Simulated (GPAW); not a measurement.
# Zr L₃-edge XANES of ZrSi (Cmcm), part 3 of 3

What does one-electron theory with a core hole give for the Zr L₃ edge of ZrSi (Cmcm)?

GPAW 26.7.0; X-ray absorption from dipole matrix elements to empty bands, plane-wave PAW LDA.

So far. Step 3 (Spectrum without a core hole, Zr atom 1): Main maxima below 30 eV (height): 2.8 eV (2.35) and 20.4 eV (0.60). At an L edge the dipole rule selects empty d (and weakly s) states on the absorber, and the strong line at the onset measures the empty part of its d band. Step 5 (Spectrum with XCH, Zr atom 1): Main maxima below 30 eV (height): 1.8 eV (3.08) and 19.8 eV (0.55). 

## Step 8: Spectrum with XCH, Zr atom 1

This attempt departs from the first core-hole run: limit of SCF steps to 4.

xas.py

```python
import numpy as np
from ase import Atoms
from ase.parallel import parprint, paropen
from gpaw import GPAW, PW, FermiDirac, Mixer, MixerDif, setup_paths
from gpaw.test import gen
setup_paths.insert(0, '.')
gen('Zr', name='fch2p', xcname='LDA', corehole=(2, 1, 1), write_xml=True)
from gpaw.mpi import world
world.barrier()

atoms = Atoms('Zr8Si8',
    cell=[[1.882, 4.9585, -3.748],
     [1.882, -4.9585, -3.748],
     [-7.528, 0, 0]],
    scaled_positions=[[0.7294, 0.0206, 0.6875],
     [0.2294, 0.5206, 0.9375],
     [0.7294, 0.0206, 0.1875],
     [0.2294, 0.5206, 0.4375],
     [0.7706, 0.4794, 0.5625],
     [0.2706, 0.9794, 0.8125],
     [0.7706, 0.4794, 0.0625],
     [0.2706, 0.9794, 0.3125],
     [0.4526, 0.2974, 0.6875],
     [0.9526, 0.7974, 0.9375],
     [0.4526, 0.2974, 0.1875],
     [0.9526, 0.7974, 0.4375],
     [0.0474, 0.2026, 0.5625],
     [0.5474, 0.7026, 0.8125],
     [0.0474, 0.2026, 0.0625],
     [0.5474, 0.7026, 0.3125]],
    pbc=True)
atoms.calc = calc = GPAW(legacy_gpaw=True, mode=PW(430, force_complex_dtype=True), xc='LDA', setups={0: 'fch2p'},
    kpts={'size': (3, 3, 3), 'gamma': True}, occupations=FermiDirac(0.1),
    charge=-1, mixer=Mixer(0.1, 5, 50), maxiter=4,
    convergence={'density': 0.0001, 'eigenstates': 1e-6}, txt='scf.txt')
energy = atoms.get_potential_energy() + calc.get_reference_energy()
ef = calc.get_fermi_level()
out = dict(energy=energy, fermi=ef, forces=atoms.get_forces().tolist())
parprint(f'all-electron energy {energy:.4f} eV, Fermi level {ef:.4f} eV')
ev = np.array([[calc.get_eigenvalues(k, s) for k in range(len(calc.get_ibz_k_points()))] for s in range(calc.get_number_of_spins())])
out['homo'], out['lumo'], out['counts'] = ev[ev < ef].max(), ev[ev > ef].min(), sorted(set((ev < ef).sum((0, 2)).tolist()))
out['filled'] = (ev[:, 0] < ef).sum(1).tolist()

from ase.units import Ha
from gpaw.xas import dipole_matrix_elements
nb = int(calc.get_number_of_electrons() / 2) + 209
top, nb = nb, nb + 8 + nb // 12
nscf = calc.fixed_density(kpts={'size': (3, 3, 3), 'gamma': True}, nbands=nb,
    convergence={'bands': top, 'eigenstates': 5e-3}, maxiter=60, txt='nscf.txt')
cell = atoms.cell.array
ops = [cell.T @ U.T @ np.linalg.inv(cell.T) for U in nscf.wfs.kd.symmetry.op_scc]
E = np.arange(-6, 34, 0.1)
fwhm = np.interp(E, [4, 25], [1.57, 3.5])
Y, X, zero, highest = 0, 0, 1e9, 1e9
for spin in range(nscf.get_number_of_spins()):
    wfs = nscf.wfs
    mine = wfs.bd.get_slice()  # this rank's bands
    A = dipole_matrix_elements(wfs.setups[0])
    eps = np.zeros((wfs.kd.nibzkpts, nb))
    d = np.zeros((3, A.shape[1], wfs.kd.nibzkpts, nb), complex)
    for kpt in wfs.kpt_u:
        if kpt.s == spin and 0 in kpt.P_ani:
            eps[kpt.k, mine] = kpt.eps_n * Ha
            d[:, :, kpt.k, mine] = (kpt.weight * wfs.nspins / 2) ** 0.5 * np.inner(A, kpt.P_ani[0])
    world.sum(eps)
    world.sum(d)
    T = np.einsum('amkn,bmkn->abkn', d, d.conj()).real
    T = sum(np.einsum('ai,ijkn,bj->abkn', R, T, R) for R in ops) / len(ops)
    empty = eps > ef
    zero, highest = min(zero, eps[empty].min()), min(highest, eps[:, top - 1].min())
    lines = [(eps, T, empty)] if spin == 0 else lines + [(eps, T, empty)]
for eps, T, empty in lines:
    f = np.einsum('aakn->akn', T).reshape(3, -1)
    x = eps.ravel() - zero
    w = np.interp(x, E, fwhm) / 2.35482
    g = np.exp(-0.5 * ((E[:, None] - x) / w) ** 2) / (w * (2 * np.pi) ** 0.5)
    Y = Y + (f * empty.ravel()) @ g.T
    X = X + (f * ~empty.ravel()) @ g.T
out.update(E=E.round(2).tolist(), xas=Y.tolist(), xes=X.tolist(), zero=zero, valid=highest - zero, nk=len(eps), nb=nb)
for i in range(0, len(E), 10):
    parprint(f'{E[i]:7.2f}', *(f'{v:10.3e}' for v in Y[:, i]))
import json
with paropen('out.json', 'w') as f:
    json.dump(out, f)
```

Launch:

```sh
$ OMP_NUM_THREADS=1 mpirun -n 4 gpaw python xas.py
```

Numbers of over 12 decimals in the logs are rounded to 6 here.

Output:

```text
Input parameters:
  charge: -1
  convergence: {density: 0.0001,
                eigenstates: 1e-06}
  kpts: {gamma: True,
         size: (3, 3, 3)}
  maxiter: 4
  mixer: {backend: pulay,
          beta: 0.1,
          method: separate,
          nmaxold: 5,
          weight: 50}
  mode: {ecut: 430.0,
         force_complex_dtype: True,
         name: pw}
  occupations: {fixmagmom: False,
                name: fermi-dirac,
                width: 0.1}
  setups: {0: fch2p}

Initialize ...

[... PAW data sets ...]

Reference energy: -842910.847702  # eV

Spin-paired calculation

[...]
Effective grid spacing dv^(1/3) = 0.1897

iter:   1  -151.791537
iter:   2  -141.246068   -0.41  -1.06
iter:   3  -140.851688   -1.36  -1.32
iter:   4  -140.243995   -1.20  -1.38

Did not converge!

Here are some tips:

1) Make sure the geometry and spin-state is physically sound.
2) Use less aggressive density mixing.
3) Solve the eigenvalue problem more accurately at each scf-step.
4) Use a smoother distribution function for the occupation numbers.
5) Try adding more empty states.
6) Use enough k-points.
7) Don't let your structure optimization algorithm take too large steps.
8) Solve the Poisson equation more accurately.
9) Better initial guess for the wave functions.

See details here:

Errorcode: 42
```

It took 26 s on 4 MPI ranks of Intel Xeon 6975P-C (Granite Rapids), shared host; peak memory 0.34 GiB.

The step limit was set too low: the run stopped before it met its threshold, however near it may have come, and gives no result to build on.

## Step 9: What the core hole does

Both curves are counted from their own zero, so only the shift of weight within the empty states shows.

```csv
E (eV),no hole,XCH
-2.0,0.00,0.00
-1.0,0.05,0.15
0.0,0.46,1.17
1.0,1.12,2.60
2.0,1.90,3.03
3.0,2.34,2.06
4.0,1.95,1.62
5.0,1.75,1.29
6.0,1.40,0.96
7.0,1.08,0.78
8.0,0.89,0.68
9.0,0.83,0.66
10.0,0.76,0.60
11.0,0.68,0.53
12.0,0.65,0.55
13.0,0.63,0.57
14.0,0.62,0.55
15.0,0.60,0.52
16.0,0.55,0.47
17.0,0.51,0.46
18.0,0.51,0.50
19.0,0.55,0.54
20.0,0.60,0.55
21.0,0.59,0.53
22.0,0.54,0.48
23.0,0.49,0.45
24.0,0.46,0.43
25.0,0.44,0.43
26.0,0.44,0.42
27.0,0.44,0.43
28.0,0.45,0.44
29.0,0.46,0.46
30.0,0.48,0.50
31.0,0.52,0.54
32.0,0.55,0.58
```

With each curve scaled to its own mean, the area from −2 to 6 eV with the hole is 12.4 against 10.3, and the centre of weight from −1 to 20 eV moves by -1.1 eV: the hole pulls the absorber's empty states down.

## Step 10: Summary of results

* absorber and edge: Zr L₃, atom 1 of the ground-state input (counted from 1)
* surroundings: 5 Si at 2.74 Å and 2 Si at 2.91 Å (7-fold, site symmetry m2m)
* highest intensity below 24 eV: 1.8 eV above the zero, height 3.08

**Reading.** The Zr L₃ edge of atom 1, with 5 Si at 2.74 Å and 2 Si at 2.91 Å (7-fold, site symmetry m2m), has its highest intensity of the first 24 eV at 1.8 eV above the zero, 3.1 times the mean level of the first 20 eV (Gaussian full width 1.57 eV up to 4 eV, rising linearly to 3.5 eV at 25 eV). With each curve scaled to its own mean, the area from −2 to 6 eV with the hole is 12.4 against 10.3, and the centre of weight from −1 to 20 eV moves by -1.1 eV: the hole pulls the absorber's empty states down. A cell with holes 3.7 Å apart changes the curve by 9 % r.m.s. (8 % after the best shift). At the Zr L₃ edge of atom 1 polarisation matters most near 1.8 eV, where the curves differ by 0.3 on this scale. Only the L₃ part is meant: spin–orbit coupling of the core level isn't computed and the L₂ copy isn't added. The script folds with a Gaussian, whereas the core hole's own line is a Lorentzian, so the onset is too steep and the first peak too high. The mesh is coarse (0.35 Å⁻¹ between points), so small maxima may be mesh ripples. The structure is a published determination, not relaxed.

[Banner, clock and machine lines of the logs are left out without a mark of their own.]

[Logs are printed without paths, hosts, clocks, repeated set-up lines and the standing remarks that a program may print on its own settings, such as how far it seeks lower states.]

[Hosts, paths, dates, database ids (printed as entryN), source tags and the programs' standing remarks are cut or masked in the printed files.]

[Lists of maxima count a maximum above −3 eV only where it reaches 4 % of the highest in the window and stands out from its surroundings by 2 % of it (1.5 % where it reaches 55 %); shoulders and weaker maxima are passed over, and of the rest the first, up to two pre-edge ones and the few strongest are named.]
